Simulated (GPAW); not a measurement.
# AlP (F-43m): refractive index against wavelength

The refractive index of AlP (F-43m) below the direct gap (3.34 eV on the mesh) is read from one computed spectrum, n = √(Re ε).

Symmetry: F-43m, No. 216, cubic system. Conventional cell: a = 5.451 Å, b = 5.451 Å, c = 5.451 Å, α = 90.00°, β = 90.00°, γ = 90.00°. Around P on site c lie 4 Al at 2.36 Å. Al on site a is surrounded by 4 P at 2.36 Å.

Method: GPAW 26.7.0, PBE, RPA, k-mesh 11×11×11, local fields up to 60 eV, Lorentzian half width 0.15 eV.

Launch of the response step: `OMP_NUM_THREADS=1 python df.py`. The run took 62 s, its band step included, on 1 thread of Arm Neoverse V1, with other jobs on the host.

| wavelength (nm) | photon energy E (eV) | n |
| --- | --- | --- |
| 1550 | 0.800 | 2.7760 |
| 1310 | 0.946 | 2.7890 |
| 1064 | 1.165 | 2.8131 |
| 850 | 1.459 | 2.8555 |
| 700 | 1.771 | 2.9157 |
| 633 | 1.959 | 2.9610 |
| 532 | 2.331 | ? |

In the single-oscillator model n² − 1 = E₀E_d/(E₀² − E²), so 1/(n² − 1) = E₀/E_d − E²/(E₀E_d) is linear in E².

Working, on the rows shown:

| x = E² (eV²) | y = 1/(n² − 1) |
| --- | --- |
| 0.639837 | 0.149116 |
| 0.895757 | 0.147525 |
| 1.35784 | 0.144644 |
| 2.12762 | 0.139784 |
| 3.13716 | 0.13331 |
| 3.83641 | 0.128741 |

Means: x̄ = 1.9991, ȳ = 0.14052. Σ(x − x̄)(y − ȳ) = -0.052, Σ(x − x̄)² = 8.164. Slope = -0.052 / 8.164 = -0.00637; intercept = ȳ − slope · x̄ = 0.15325. Turned back into n, the line misses the rows shown by at most 0.00077.

**Question.** Predict the last column of the withheld row from the fit.

**Answer.** At x = 5.4314 the line gives y = 0.11866, that is 3.0704. The run gave 3.0774, so the extrapolation is off by 0.007, 2 % of the range in the table.

Refitted with all rows, the slope is -0.006466 and the intercept 0.15341. These give E₀ = √(intercept/−slope) = 4.87 eV and E_d = E₀/intercept = 31.8 eV; E₀ is 1.5 times the direct gap. The electronic limit at long wavelengths, without lattice vibrations, is n = √(1 + 1/intercept) = 2.742. The cell comes from an older database entry, whose edges can be off by a per cent or so. Excitons are left out; PBE gaps are as a rule too small. The values come from a sum over the points of one k-mesh and carry its error, which grows as the direct gap shrinks.
